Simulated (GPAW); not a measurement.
Two runs on ZrSe2 (P-3m1).

The database entry behind the starting cell differs from later determinations by our own check (c about 0.8 % long), so it need not match the best structure at ambient conditions.

It takes space group P-3m1 (No. 164, trigonal). Conventional cell: a = 3.798 Å, b = 3.798 Å, c = 6.192 Å, α = 90.00°, β = 90.00°, γ = 120.00°. Nearest to Zr lie 6 Se at 2.68 Å. Nearest to Se lie 3 Zr at 2.68 Å. Farther neighbours and most contacts between anions are not listed.

```
Zr Se
1.0
     3.79800    0.00000    0.00000
    -1.89900    3.28916    0.00000
     0.00000    0.00000    6.19200
Zr Se
1 2
Cartesian
  0.0000 0.0000 0.0000
  0.0000 2.1928 1.5480
  1.8990 1.0964 4.6440
```

The cell and positions come from the Crystallography Open Database and are kept as given unless a step says otherwise.

The first (GPAW, G0W0 on LDA, PAW, 6×6×4 mesh, 175 bands, screening to 100 eV, Godby-Needs plasmon pole) moved the gap on the mesh from 0.29 eV to 1.13 eV.

What gap does the second give (GPAW, G0W0 on LDA, PAW, 6×6×4 mesh, 175 bands, screening to 100 eV, multipole)?

1.12 eV, that is −0.003 eV from the first. These two treatments agree here; that need not hold for other pole counts or grids.

These stock PAW sets were not made for GW; the filled d or f shell of Se lies in the frozen core, which bears on start and correction.

In the G0W0 run levels were corrected at 2 k points alone, so a gap called «on the mesh» is the least over those, and an edge elsewhere would be missed.

Wall times in the study that this comes from, which may hold more runs than are used here (GPAW, LDA, ZrSe2, 3 atoms, k-mesh 6×6×4, cutoff 450 eV), all on 8 MPI ranks of Intel Xeon Platinum 8259CL at 2.50GHz (Skylake/Cascade Lake), shared host:

| run | bands | screening cutoff | frequencies | wall time |
| --- | --- | --- | --- | --- |
| states at fixed density | 185 | – | – | 21 s |
| G0W0 | 175 | 100 eV | plasmon pole | 2.8 min |
| G0W0 | 175 | 100 eV | – | 4.5 min |

Each time is that of one step. Some steps read the files of earlier runs, which need not all be listed here.

[Paths, hosts, dates, memory and timing lines, banners, echoed tables and standing remarks are left out of the program output.]

[Logs are printed without paths, hosts, clocks, repeated set-up lines and the standing remarks that a program may print on its own settings, such as how far it seeks lower states.]

[Runs of the session that timed out or met a known fault of the program may be left out.]

[Hosts, paths, dates, database ids (printed as entryN), source tags and the programs' standing remarks are cut or masked in the printed files.]
